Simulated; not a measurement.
**Cd_Mg (−1) in a 72-atom cell of MgF2 (P4_2/mnm)**

How does the lattice of MgF2 (P4_2/mnm) respond to Cd_Mg at charge −1, and which states lie at the filling edge? The model is a cell of 72 host atoms with 1 Mg taken out and 1 Cd put in.

Calculated with an electronic-structure code; plane-wave PAW DFT, PBEsol; relaxation and single points of a defect supercell at fixed charge in a uniform background.

**1. Set-up**

The cell holds 72 atoms: 23 Mg, 48 F and 1 Cd. Its edges and angles: a = 9.279 Å, b = 9.279 Å, c = 9.191 Å, α = 90.0°, β = 90.0°, γ = 90.0°. It derives from MgF2 (space group P4_2/mnm). Nearest the centre at fractional (0.500, 0.500, 0.667): Cd68 at 0.00 Å, F15 at 1.99 Å, F71 at 1.99 Å, F28 at 2.00 Å, F54 at 2.00 Å, F34 at 2.00 Å, F48 at 2.00 Å, Mg62 at 3.06 Å. The cell carries charge −1.

The host's dielectric constants go in as inputs: (2.03, 2.03, 2.06) for the electrons alone, (5.73, 5.73, 4.84) with the ions, from a response run on this crystal (DFPT, PBEsol) at that run's own cell.

The cell's shortest repeat is 9.2 Å.

The total moment is held at 1 μB.

**2. Relaxing the atoms, PBEsol**

Each atom starts 0.05 Å or so off its site in a random direction: a symmetric start keeps its symmetry, and would miss off-centre moves and Jahn–Teller distortions. Forces are taken at one point at (¼, ¼, ¼). The cell holds 1 electron more than the neutral one, with a uniform background that keeps it neutral on the whole. The electron count is odd, so at least one spin is unpaired; this run locks the moment at 1 μB.

The input, qm1_M1.relax/input.yaml:

```yaml
crystal:
  lattice:
    - [9.27873723, 0.0, 0.0]
    - [0.0, 9.27873723, 0.0]
    - [0.0, 0.0, 9.19092355]
  atoms:
    - { symbol: Mg, position: [0.25, 0.25, 0.16666667] }
    - { symbol: Mg, position: [0.0, 0.0, 0.0] }
    - { symbol: F, position: [0.34826869, 0.34826869, 0.0] }
    - { symbol: F, position: [0.40173131, 0.09826869, 0.16666667] }
    - { symbol: F, position: [0.15173131, 0.15173131, 0.0] }
    - { symbol: F, position: [0.09826869, 0.40173131, 0.16666667] }
    - { symbol: Mg, position: [0.25, 0.25, 0.5] }
    - { symbol: Mg, position: [0.0, 0.0, 0.33333333] }
    - { symbol: F, position: [0.34826869, 0.34826869, 0.33333333] }
    - { symbol: F, position: [0.40173131, 0.09826869, 0.5] }
    - { symbol: F, position: [0.15173131, 0.15173131, 0.33333333] }
    - { symbol: F, position: [0.09826869, 0.40173131, 0.5] }
    - { symbol: Mg, position: [0.25, 0.25, 0.83333333] }
    - { symbol: Mg, position: [0.0, 0.0, 0.66666667] }
    - { symbol: F, position: [0.34826869, 0.34826869, 0.66666667] }
    - { symbol: F, position: [0.40173131, 0.09826869, 0.83333333] }
    - { symbol: F, position: [0.15173131, 0.15173131, 0.66666667] }
    - { symbol: F, position: [0.09826869, 0.40173131, 0.83333333] }
    - { symbol: Mg, position: [0.25, 0.75, 0.16666667] }
    - { symbol: Mg, position: [0.0, 0.5, 0.0] }
    - { symbol: F, position: [0.34826869, 0.84826869, 0.0] }
    - { symbol: F, position: [0.40173131, 0.59826869, 0.16666667] }
    - { symbol: F, position: [0.15173131, 0.65173131, 0.0] }
    - { symbol: F, position: [0.09826869, 0.90173131, 0.16666667] }
    - { symbol: Mg, position: [0.25, 0.75, 0.5] }
    - { symbol: Mg, position: [0.0, 0.5, 0.33333333] }
    - { symbol: F, position: [0.34826869, 0.84826869, 0.33333333] }
    - { symbol: F, position: [0.40173131, 0.59826869, 0.5] }
    - { symbol: F, position: [0.15173131, 0.65173131, 0.33333333] }
    - { symbol: F, position: [0.09826869, 0.90173131, 0.5] }
    - { symbol: Mg, position: [0.25, 0.75, 0.83333333] }
    - { symbol: Mg, position: [0.0, 0.5, 0.66666667] }
    - { symbol: F, position: [0.34826869, 0.84826869, 0.66666667] }
    - { symbol: F, position: [0.40173131, 0.59826869, 0.83333333] }
    - { symbol: F, position: [0.15173131, 0.65173131, 0.66666667] }
    - { symbol: F, position: [0.09826869, 0.90173131, 0.83333333] }
    - { symbol: Mg, position: [0.75, 0.25, 0.16666667] }
    - { symbol: Mg, position: [0.5, 0.0, 0.0] }
    - { symbol: F, position: [0.84826869, 0.34826869, 0.0] }
    - { symbol: F, position: [0.90173131, 0.09826869, 0.16666667] }
    - { symbol: F, position: [0.65173131, 0.15173131, 0.0] }
    - { symbol: F, position: [0.59826869, 0.40173131, 0.16666667] }
    - { symbol: Mg, position: [0.75, 0.25, 0.5] }
    - { symbol: Mg, position: [0.5, 0.0, 0.33333333] }
    - { symbol: F, position: [0.84826869, 0.34826869, 0.33333333] }
    - { symbol: F, position: [0.90173131, 0.09826869, 0.5] }
    - { symbol: F, position: [0.65173131, 0.15173131, 0.33333333] }
    - { symbol: F, position: [0.59826869, 0.40173131, 0.5] }
    - { symbol: Mg, position: [0.75, 0.25, 0.83333333] }
    - { symbol: Mg, position: [0.5, 0.0, 0.66666667] }
    - { symbol: F, position: [0.84826869, 0.34826869, 0.66666667] }
    - { symbol: F, position: [0.90173131, 0.09826869, 0.83333333] }
    - { symbol: F, position: [0.65173131, 0.15173131, 0.66666667] }
    - { symbol: F, position: [0.59826869, 0.40173131, 0.83333333] }
    - { symbol: Mg, position: [0.75, 0.75, 0.16666667] }
    - { symbol: Mg, position: [0.5, 0.5, 0.0] }
    - { symbol: F, position: [0.84826869, 0.84826869, 0.0] }
    - { symbol: F, position: [0.90173131, 0.59826869, 0.16666667] }
    - { symbol: F, position: [0.65173131, 0.65173131, 0.0] }
    - { symbol: F, position: [0.59826869, 0.90173131, 0.16666667] }
    - { symbol: Mg, position: [0.75, 0.75, 0.5] }
    - { symbol: Mg, position: [0.5, 0.5, 0.33333333] }
    - { symbol: F, position: [0.84826869, 0.84826869, 0.33333333] }
    - { symbol: F, position: [0.90173131, 0.59826869, 0.5] }
    - { symbol: F, position: [0.65173131, 0.65173131, 0.33333333] }
    - { symbol: F, position: [0.59826869, 0.90173131, 0.5] }
    - { symbol: Mg, position: [0.75, 0.75, 0.83333333] }
    - { symbol: Cd, position: [0.5, 0.5, 0.66666667] }
    - { symbol: F, position: [0.84826869, 0.84826869, 0.66666667] }
    - { symbol: F, position: [0.90173131, 0.59826869, 0.83333333] }
    - { symbol: F, position: [0.65173131, 0.65173131, 0.66666667] }
    - { symbol: F, position: [0.59826869, 0.90173131, 0.83333333] }
  host:
    repeats: [2, 2, 3]
    atoms:
      - { symbol: Mg, position: [0.5, 0.5, 0.5] }
      - { symbol: Mg, position: [0.0, 0.0, 0.0] }
      - { symbol: F, position: [0.69653738, 0.69653738, 0.0] }
      - { symbol: F, position: [0.80346262, 0.19653738, 0.5] }
      - { symbol: F, position: [0.30346262, 0.30346262, 0.0] }
      - { symbol: F, position: [0.19653738, 0.80346262, 0.5] }
total_charge: -1
basis:
  ecutwfc: 420
  xc_grid: 2
hamiltonian:
  xc: pbesol
  pseudopotentials: { kind: paw, paw: { folder: soft_1 }, xc_functional: pbe }
kpoints:
  mp_grid: { grid: [1, 1, 1], shift: [0.25, 0.25, 0.25] }
magnetization:
  spin_polarized: true
  initial_magnetization: 1
  spin_locking: { lock_magnetization: hard }
scf:
  occupations: { method: fixed }
  max_iter: 80
output:
  forces: true
  charged_corrections:
    epsilon: [2.03, 2.03, 2.06]
    static_epsilon: [5.73, 5.73, 4.84]
    defect_position: [0.5, 0.5, 0.666667]
relax:
  f_tol: 0.02
  max_steps: 80
  random_displacement: { amplitude: 0.05, seed: 3850 }
checkpoint:
  write: "../qm1_M1.relax.run"
  compress: false
  write_wavefunctions: true
  write_every: 100000
```

Run with:

```console
> dft run input.yaml --threads 4 --pin off --max-ram 7536MiB --backend cpu --events-out ev --progress --plain --runs-dir out
```

Numbers of over 12 decimals in the logs are rounded to 6 here.

The log of the run:

```text
[... repeated set-up lines and file paths are left out, and long positions are rounded to six places ...]
Engine: dft, aarch64-unknown-linux-gnu
Pseudopotentials: kind: paw
Pseudopotential: Mg, paw, valence charge 10, recommended cutoff 420 eV (normal), soft_1/Mg.paw
Pseudopotential: F, paw, valence charge 7, recommended cutoff 420 eV (normal), soft_1/F.paw
Pseudopotential: Cd, paw, valence charge 20, recommended cutoff 420 eV (normal), soft_1/Cd.paw
Functional definition: PBEsol
  exchange = pbesol_x
  correlation = pbesol_c
Crystal: 72 atoms, lattice volume = 791.292 Å³
Basis set: ecut = 420 eV, 15483 PW (Γ), exchange–correlation on 128×128×128 points (8 copies of the dense FFT grid, shifted against one another)
Bands: 366, of which v1, the nominal top of the filled ones, is band 294 counted from 1 (293 counted from 0)
Symmetry: 1 space group operations
k-points: 1
Non-local potential: Mg, projectors of the file, l = 0: 3, l = 1: 2, l = 2: 1
Non-local potential: F, projectors of the file, l = 0: 2, l = 1: 2, l = 2: 1
Non-local potential: Cd, projectors of the file, l = 0: 3, l = 1: 2, l = 2: 2, l = 3: 1
PAW form: soft (Blöchl's): semilocal exchange-correlation on the pseudo side does not see the compensation charge
PAW frozen core: Mg, regenerated for the run's functional, and the local potential with it (the file was generated under x = pbe(κ = 0.804, μ = 0.219515), c = pbe(β = 0.066725))
PAW frozen core: F, regenerated for the run's functional, and the local potential with it (the file was generated under x = pbe(κ = 0.804, μ = 0.219515), c = pbe(β = 0.066725))
PAW frozen core: Cd, regenerated for the run's functional, and the local potential with it (the file was generated under x = pbe(κ = 0.804, μ = 0.219515), c = pbe(β = 0.066725))
PAW one-centre angular grid: Mg, 110 points (default); XC on 64 Gauss nodes
PAW one-centre angular grid: F, 110 points (default); XC on 64 Gauss nodes
PAW one-centre angular grid: Cd, 590 points (default); XC on 64 Gauss nodes
Initial density: superposition of atomic densities (chi_scale 0.1, normalization cell, long waves kept (reshape's long-wave potential 0.51 eV rms))
Starting moments: Σ|m| = 1 μB on 72 of 72 sites
Initial wavefunctions: pseudopotential atomic-orbital guess
Functional: x = pbesol(κ = 0.804, μ = 0.123457), c = pbesol(β = 0.046)
SCF iter   1: F=—  HF=-90720.773382 eV  |F-HF|=—  |Δ(HF+E_count)|=         —  Δρ=6.35e-2 (↑6.26e-2 ↓6.35e-2)  dr2=9.74e1  dr2_m=6.21e-2  M=1.000 μB ∫|m|=1.005 μB  β_m=0.30  ethr=3.10e-3  ⟨swp⟩=5.0  Hψ=2172  notcnv=0  defer=138
preconditioner: auto → Resta (q_TF=auto, 2.596 Å⁻¹)  ε∞=3.6  [insulator: Δε(μ)=1.371 eV  Ē_g=14.207 eV  n_scr=250 (ndim 8)  ℏωp=22.8 eV  f_vac=0.006  ε∞_Penn≈3.6]
spin=Collinear: Resta preconditioning applied to the charge; magnetization (m = ρ↑ − ρ↓) channel mixes plain (no charge-response kernel on spin).
SCF iter   2: F=—  HF=-90697.352394 eV  |F-HF|=—  |Δ(HF+E_count)|=    2.34e1  Δρ=3.57e-2 (↑3.46e-2 ↓3.57e-2)  dr2=3.55e1  dr2_m=9.49e-3  M=1.000 μB ∫|m|=1.004 μB  β_m=0.48  ethr=3.10e-3  ⟨swp⟩=3.0  Hψ=1384  notcnv=0  defer=141
SCF iter   3: F=—  HF=-90687.051996 eV  |F-HF|=—  |Δ(HF+E_count)|=    1.03e1  Δρ=1.09e-2 (↑1.04e-2 ↓1.09e-2)  dr2=4.25e0  dr2_m=3.70e-3  M=1.000 μB ∫|m|=1.016 μB  β_m=0.64  ethr=3.10e-3  ⟨swp⟩=3.0  Hψ=1385  notcnv=0  defer=140
SCF iter   4: F=—  HF=-90685.956405 eV  |F-HF|=—  |Δ(HF+E_count)|=    1.10e0  Δρ=2.76e-3 (↑2.66e-3 ↓2.76e-3)  dr2=2.85e-1  dr2_m=3.43e-4  M=1.000 μB ∫|m|=1.019 μB  β_m=0.69  ethr=7.25e-4  ⟨swp⟩=2.0  Hψ=1331  notcnv=0  defer=138
SCF iter   5: F=—  HF=-90685.917683 eV  |F-HF|=—  |Δ(HF+E_count)|=   3.87e-2  Δρ=1.06e-3 (↑1.05e-3 ↓1.06e-3)  dr2=3.10e-2  dr2_m=2.48e-5  M=1.000 μB ∫|m|=1.018 μB  β_m=0.78  ethr=4.85e-5  ⟨swp⟩=2.0  Hψ=1087  notcnv=0  defer=141
SCF iter   6: F=—  HF=-90685.928914 eV  |F-HF|=—  |Δ(HF+E_count)|=   1.12e-2  Δρ=5.55e-4 (↑5.42e-4 ↓5.55e-4)  dr2=6.05e-3  dr2_m=2.45e-6  M=1.000 μB ∫|m|=1.018 μB  β_m=0.75  ethr=5.29e-6  ⟨swp⟩=2.0  Hψ=1188  notcnv=0  defer=141
SCF iter   7: F=—  HF=-90685.932156 eV  |F-HF|=—  |Δ(HF+E_count)|=   3.24e-3  Δρ=1.53e-4 (↑1.53e-4 ↓1.43e-4)  dr2=4.92e-4  dr2_m=1.33e-6  M=1.000 μB ∫|m|=1.017 μB  β_m=0.77  ethr=1.03e-6  ⟨swp⟩=2.5  Hψ=995  notcnv=0  defer=141
SCF iter   8: F=—  HF=-90685.932476 eV  |F-HF|=—  |Δ(HF+E_count)|=   3.20e-4  Δρ=4.15e-5 (↑4.15e-5 ↓4.13e-5)  dr2=4.32e-5  dr2_m=1.22e-7  M=1.000 μB ∫|m|=1.017 μB  β_m=0.84  ethr=8.38e-8  ⟨swp⟩=2.0  Hψ=1184  notcnv=0  defer=141
SCF iter   9: F=-90685.932542 eV  HF=-90685.932540 eV  |F-HF|=1.97e-6  |Δ(HF+E_count)|=   6.41e-5  Δρ=1.03e-5 (↑1.03e-5 ↓9.98e-6)  dr2=2.55e-6  dr2_m=1.47e-8  M=1.000 μB ∫|m|=1.017 μB  ethr=1.70e-9  ⟨swp⟩=3.5  Hψ=1915  notcnv=0
SCF 1 converged in 9 iterations: F = -90685.932542 eV  dr2 = 2.55e-6
  greatest PAW one-centre occupation: 1.001 electrons in one spin orbital (limit 2), on the Cd atom at site 67 (counted from 0), in its partial waves of l = 1
relax step   1: F+E_penalty+E_count = -90685.93254182 eV  Δ(F+E_penalty+E_count) = +0.000e0 eV  max|allowed force component| = 3.643e0 eV/Å  Δτ_max = 0.0000 Å  (9 SCF iters, dr2 threshold 1.00e-5 eV, accepted)
[... the SCF cycles and remarks between the steps are left out from here to the last step ...]
relax step   2: F+E_penalty+E_count = -90687.98158648 eV  Δ(F+E_penalty+E_count) = -2.049e0 eV  max|allowed force component| = 1.550e0 eV/Å  Δτ_max = 0.1337 Å  (6 SCF iters, dr2 threshold 1.00e-4 eV, accepted)
relax step   3: F+E_penalty+E_count = -90689.04846931 eV  Δ(F+E_penalty+E_count) = -1.067e0 eV  max|allowed force component| = 5.007e-1 eV/Å  Δτ_max = 0.1417 Å  (6 SCF iters, dr2 threshold 1.00e-4 eV, accepted)
relax step   4: F+E_penalty+E_count = -90689.18481508 eV  Δ(F+E_penalty+E_count) = -1.363e-1 eV  max|allowed force component| = 3.126e-1 eV/Å  Δτ_max = 0.2000 Å  (6 SCF iters, dr2 threshold 2.62e-5 eV, accepted)
relax step   5: F+E_penalty+E_count = -90689.24845696 eV  Δ(F+E_penalty+E_count) = -6.364e-2 eV  max|allowed force component| = 2.003e-1 eV/Å  Δτ_max = 0.2000 Å  (7 SCF iters, dr2 threshold 1.02e-5 eV, accepted)
relax step   6: F+E_penalty+E_count = -90689.23483683 eV  Δ(F+E_penalty+E_count) = +1.362e-2 eV  max|allowed force component| = 1.761e-1 eV/Å  Δτ_max = 0.1688 Å  (7 SCF iters, dr2 threshold 1.56e-5 eV, rejected (line search))
relax step   7: F+E_penalty+E_count = -90689.27109351 eV  Δ(F+E_penalty+E_count) = -2.264e-2 eV  max|allowed force component| = 5.232e-2 eV/Å  Δτ_max = 0.0353 Å  (9 SCF iters, accepted)
SCF iter   1: F=—  HF=-90689.299373 eV  |F-HF|=—  |Δ(HF+E_count)|=         —  Δρ=1.47e-3 (↑1.47e-3 ↓1.39e-3)  dr2=7.46e-2  dr2_m=6.29e-4  M=1.000 μB ∫|m|=1.027 μB  β_m=0.30  ethr=1.25e-4  ⟨swp⟩=5.0  Hψ=1378  notcnv=0  defer=141
SCF iter   2: F=—  HF=-90689.281573 eV  |F-HF|=—  |Δ(HF+E_count)|=   1.78e-2  Δρ=8.52e-4 (↑8.44e-4 ↓8.52e-4)  dr2=2.54e-2  dr2_m=2.13e-4  M=1.000 μB ∫|m|=1.027 μB  β_m=0.50  ethr=1.27e-5  ⟨swp⟩=2.5  Hψ=1326  notcnv=0  defer=141
SCF iter   3: F=—  HF=-90689.273152 eV  |F-HF|=—  |Δ(HF+E_count)|=   8.42e-3  Δρ=1.38e-4 (↑1.23e-4 ↓1.38e-4)  dr2=1.42e-4  dr2_m=1.23e-5  M=1.000 μB ∫|m|=1.027 μB  β_m=0.70  ethr=4.33e-6  ⟨swp⟩=3.5  Hψ=1171  notcnv=0  defer=141
SCF iter   4: F=—  HF=-90689.273395 eV  |F-HF|=—  |Δ(HF+E_count)|=   2.43e-4  Δρ=5.80e-5 (↑5.70e-5 ↓5.80e-5)  dr2=5.27e-5  dr2_m=4.77e-7  M=1.000 μB ∫|m|=1.027 μB  β_m=0.63  ethr=2.42e-8  ⟨swp⟩=2.0  Hψ=1186  notcnv=0  defer=139
SCF iter   5: F=—  HF=-90689.275316 eV  |F-HF|=—  |Δ(HF+E_count)|=   1.92e-3  Δρ=7.22e-6 (↑7.18e-6 ↓7.22e-6)  dr2=1.40e-6  dr2_m=3.38e-8  M=1.000 μB ∫|m|=1.027 μB  β_m=0.73  ethr=8.98e-9  ⟨swp⟩=2.0  Hψ=1186  notcnv=0  defer=133
SCF iter   6: F=—  HF=-90689.275316 eV  |F-HF|=—  |Δ(HF+E_count)|=   6.05e-9  Δρ=2.36e-6 (↑2.36e-6 ↓2.24e-6)  dr2=1.86e-7  dr2_m=2.02e-9  M=1.000 μB ∫|m|=1.027 μB  β_m=0.87  ethr=1.70e-11  ⟨swp⟩=4.0  Hψ=2221  notcnv=0
SCF iter   7: F=-90689.275316 eV  HF=-90689.275316 eV  |F-HF|=2.35e-8  |Δ(HF+E_count)|=   6.13e-8  Δρ=1.40e-6 (↑1.36e-6 ↓1.40e-6)  dr2=3.79e-8  dr2_m=4.97e-11  M=1.000 μB ∫|m|=1.027 μB  ethr=1.70e-11  ⟨swp⟩=3.0  Hψ=1914  notcnv=0
SCF 8 converged in 7 iterations: F = -90689.275316 eV  dr2 = 3.79e-8
relax step   8: F+E_penalty+E_count = -90689.27531619 eV  Δ(F+E_penalty+E_count) = -4.223e-3 eV  max|allowed force component| = 6.633e-3 eV/Å  Δτ_max = 0.0348 Å  (7 SCF iters, accepted)
NSCF: frozen V_eff on 1 k-points
the band table was solved once a step of the walk had ended and its energy, with any forces and stress, was formed, with the checks that follow a solve (2932 applications of the Hamiltonian). They found nothing against the state; [...]
SCF converged after 7 iterations
Stability checked in part: among states of this total moment the steps that led to this state did not find it unstable. No probe was made; neither looks for a lower state of another moment (fixed_total_moment; see scf.lower_state_search)
Magnetization: 1.0000 μB (294.0000 up, 293.0000 down)
Absolute magnetization: 1.0355 μB (∫|ρ↑−ρ↓|, with the PAW one-centre terms)
Spin contamination: 0.0008 ħ² per cell (⟨S²⟩ above its minimum at these occupations)
Per-site moments (μB) at R_I (Å): [(0.000327079, 0.813328), (0.000135723, 0.815538), (0.00147225, 0.813401), [... 69 left out ...]
Free energy (F): -90689.275316 eV
Harris-Foulkes:  -90689.275316 eV  (|F-HF|=2.35e-8)
Internal energy: -90689.275316 eV  (E = F + TS)
E sigma→0 (E₀):  -90689.275316 eV
Fermi energy:    8.581779 (↑ 8.581779, ↓ 2.835791) eV
--- Per-component energies (eV) ---
  E_band       = -9931.145117
  E_kinetic    = 11641.116944
  E_local      = -67913.450153  (includes V_loc(G=0)·N_el)
  E_nonlocal   = 8821.481243
  E_hartree    = 24142.697368
  E_xc         = -4447.217225
  E_vxc        = -5739.392902  (∫ρ·V_xc dr)
  E_paw        = -20216.057620  (= ΣΔE_a)
  E_vpaw       = -5026.319683  (= ΣTr[D̂ρ^β])
  E_aug_tail   = 0.029466  (compensation charges beyond the density's cutoff)
  E_ewald      = -42721.608382
  E_core_change = 3.733042  (= ΣΔE_core)
  E_smearing   = -0.000000  (= −TS)
  E_closure    = 0.000000  (closes the sum)
  E_deformation_potential = -13.034078  (in the stress; not in F)
  Σ components = -90689.275316   (vs F -90689.275316, Δ=0.00e0)
--- Forces (eV/Å), atoms counted from 1 ---
  atom   1  Mg     0.00139776     0.00191891     0.00004722
  atom   2  Mg     0.00026092    -0.00030518    -0.00010797
  [... 12 atoms left out ...]
  atom  15  F      0.00663491     0.00298303    -0.00017295
  [... 12 atoms left out ...]
  atom  28  F      0.00324882    -0.00323628    -0.00272693
  [... 5 atoms left out ...]
  atom  34  F      0.00347360    -0.00349894     0.00259705
  atom  35  F     -0.00139667     0.00103350    -0.00003412
  [... 12 atoms left out ...]
  atom  48  F      0.00277998    -0.00231276    -0.00390033
  [... 5 atoms left out ...]
  atom  54  F      0.00261262    -0.00208536     0.00379864
  [... 1 atom left out ...]
  atom  56  Mg     0.00098000    -0.00113466    -0.00471898
  [... 5 atoms left out ...]
  atom  62  Mg     0.00103016    -0.00130385     0.00462565
  [... 5 atoms left out ...]
  atom  68  Cd    -0.00043996     0.00106300     0.00072248
  [... 2 atoms left out ...]
  atom  71  F     -0.00224567    -0.00631894    -0.00033679
  [... 1 atom left out ...]
  max |Σ_I F_I| component: 1.33e-4 eV/Å
--- Charged-cell corrections in eV (Makov–Payne, q = -1.000 e, ε = [5.730, 5.730, 4.840]) ---
  F (periodic)     = -90689.275316  (uncorrected; the corrections below are reported, never added to it)
  E_corr1          = +0.406973  (monopole, q²α_M/2ε̄L, of the cell on which ε is isotropic)
  F Makov-Payne    = -90688.868343  (F + E_corr1; no measured alignment; for a localised charge, not one spread in a band: unchecked)
  no potential alignment in this run, which stands beside a crystal: run the host's input off dft write-host-input, and read the two finished runs by dft place-levels (neither reads a slab, a wire or a sheet, whose cell leaves a vacuum)
--- Band table (eV) ---
  k-point 0 ↑: bands = ["-94.3201", "-68.1576", "-68.1573", "-68.1195", [... 358 left out ...] "18.0736", "18.1144", "18.1603", "18.1722"]
  k-point 0 ↓: bands = ["-94.3001", "-68.1570", "-68.1567", "-68.1193", [... 358 left out ...] "18.0923", "18.1407", "18.1926", "18.2045"]
--- Relaxed structure (8 steps of the walk, 7 accepted, 0 SCFs on fresh bases) ---
  F+E_penalty+E_count = -90689.27531619 eV   max|allowed force component| = 6.633e-3 eV/Å
  atoms:
    - { symbol: Mg, position: [0.249433, 0.252250, 0.166030] }
    - { symbol: Mg, position: [0.001123, -0.000526, 0.000739] }
    [... 12 atoms left out ...]
    - { symbol: F, position: [0.318952, 0.344985, 0.665991] }
    [... 12 atoms left out ...]
    - { symbol: F, position: [0.393969, 0.606622, 0.476463] }
    [... 5 atoms left out ...]
    - { symbol: F, position: [0.393943, 0.606601, 0.855590] }
    - { symbol: F, position: [0.149458, 0.653957, 0.666035] }
    [... 12 atoms left out ...]
    - { symbol: F, position: [0.614612, 0.385612, 0.453700] }
    [... 5 atoms left out ...]
    - { symbol: F, position: [0.614681, 0.385692, 0.878338] }
    [... 1 atom left out ...]
    - { symbol: Mg, position: [0.498296, 0.502266, 0.003240] }
    [... 5 atoms left out ...]
    - { symbol: Mg, position: [0.498293, 0.502264, 0.328806] }
    [... 5 atoms left out ...]
    - { symbol: Cd, position: [0.520985, 0.479650, 0.666011] }
    [... 2 atoms left out ...]
    - { symbol: F, position: [0.655599, 0.681696, 0.666089] }
    [... 1 atom left out ...]
```

The job ended after 3.7 min (4 threads of Arm Neoverse V1, shared host; peak memory 3.2 GiB; 14 min of CPU time).

Step by step:

```tsv
step	energy less that of the first step (eV)	largest force component (eV/Å)
1	0.0000	3.6435
2	-2.0490	1.5498
3	-3.1159	0.5007
4	-3.2523	0.3126
5	-3.3159	0.2003
6	-3.3023	0.1761
7	-3.3386	0.0523
8	-3.3428	0.0066
```

Relaxation step 6 was tried and not accepted.

The atoms that moved most (Å, from the sites as typed, ahead of the random displacement, the mean shift of all atoms taken out):

```tsv
atom	dx	dy	dz	length
F48	0.147	-0.150	-0.420	0.469
F54	0.148	-0.150	0.419	0.469
F71	0.031	0.277	0.001	0.279
F15	-0.276	-0.031	0.000	0.278
Cd68	0.190	-0.190	0.000	0.269
F28	-0.076	0.077	-0.211	0.237
F34	-0.077	0.077	0.210	0.237
F47	0.084	-0.112	-0.041	0.146
```

The largest force component ends at 0.0066 eV/Å, within the tolerance of 0.02 eV/Å. The energy fell by 3.34 eV, counted from the randomly displaced start.

Neighbours of Cd68 at the end:

```tsv
atom	distance (Å)
F71	2.253
F15	2.253
F48	2.307
F54	2.307
F28	2.411
F34	2.411
Mg62	3.113
Mg56	3.114
```

[end of part 1 of 2]

[Logs are printed without paths, hosts, clocks, repeated set-up lines and the standing remarks that a program may print on its own settings, such as how far it seeks lower states.]

[Hosts, paths, dates, database ids (printed as entryN), source tags and the programs' standing remarks are cut or masked in the printed files.]

[A defect's name tells the site on which it was built; relaxed atoms can leave that site.]

[For some hosts the program warned that the k-mesh of the response run may be too coarse for force constants and the static dielectric constant; such warnings are not shown here.]
